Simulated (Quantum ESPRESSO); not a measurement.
Entries from a set of simulations; values are calculated unless marked as measured. Some values are withheld and marked by numbers in brackets.

### Angle-resolved view of monolayer SnO, strain -4 %

The cell holds 4 atoms: 2 Sn and 2 O. Its edges and angles: a = 3.647 Å, b = 3.647 Å, c = 17.736 Å, α = 90.0°, β = 90.0°, γ = 82.3°. It derives from SnO. How the cell was made: sheets cut from a layered crystal; 1 sheet; biaxial strain (%): -4.; then relaxed. Regions: L1, 1 atom (1 Sn); L2, 2 atoms (2 O); L3, 1 atom (1 Sn). Vacuum lies along c.

* method: DFT, PBEsol, plane waves, ultrasoft GBRV pseudopotentials, scalar-relativistic
* program: Quantum ESPRESSO 7.5
* settings of one run: cutoff 544.2 eV, 8×8×1 k-mesh, fd occupations, smearing width 0.02 eV, gbrv-pbesol-1.5, 28 bands, photon energies (21.2, 150, 1486.7, 2984.3, 9251.7) eV, gaussian fwhm 0.15 eV, lorentzian fwhm at zero 0.05 eV, lorentzian slope 0.03 eV per eV, sample temperature 300 K, light unpolarised, analyser angle 45 deg from the beam (unpolarised) or the polarisation (linear), emission gaussian fwhm 0.8 eV, DOS method Gaussian
* notes: Spin–orbit coupling is left out, which matters for the heavy atoms here. The affinity uses the Kohn–Sham gap, which is too small, so the true affinity is lower and the true ionisation potential usually higher.
* ionisation potential: [1]
* electron affinity (Kohn–Sham): [2]

Q: Give the missing entries.

[1] ionisation potential (SnO): 5.50 eV. The valence top of monolayer SnO, strain -4 % lies 5.50 eV below the vacuum and the lowest empty level 3.04 eV.
[2] electron affinity (Kohn–Sham) (SnO): 3.04 eV. The valence top of monolayer SnO, strain -4 % lies 5.50 eV below the vacuum and the lowest empty level 3.04 eV.

Wall times in the study that this comes from, which may hold more runs than are used here (SnO, 4 atoms, cutoff 544.2 eV), on shared hosts:

| program | run | level | k-mesh | hardware | wall time |
| --- | --- | --- | --- | --- | --- |
| Quantum ESPRESSO's pw.x | relaxation of atoms | PBEsol+D3(BJ) | 6×6×1 | 4 MPI ranks of Arm Neoverse V2 | 4.6 min |
| Quantum ESPRESSO's pw.x | SCF | PBEsol | 8×8×1 | 4 MPI ranks of Arm Neoverse V2 | 56 s |
| Quantum ESPRESSO's pp.x and average.x | post-processing | PBEsol | 8×8×1 | 1 thread of Arm Neoverse V2 | 1.8 s |
| Quantum ESPRESSO's projwfc.x | projections | PBEsol | 8×8×1 | 4 MPI ranks of Arm Neoverse V2 | 1.2 s |
| Quantum ESPRESSO's pw.x | bands at fixed density | PBEsol | – | 4 MPI ranks of Arm Neoverse V2 | 34 s |

Each time is that of one step. Some steps read the files of earlier runs, which need not all be listed here.

[Hosts, paths, dates, database ids (printed as entryN), source tags and the programs' standing remarks are cut or masked in the printed files.]

[Maps of the electrostatic potential energy from the unnamed code leave out the sawtooth potential of an applied field or a dipole correction, so their vacuum need not be flat; work functions include it.]
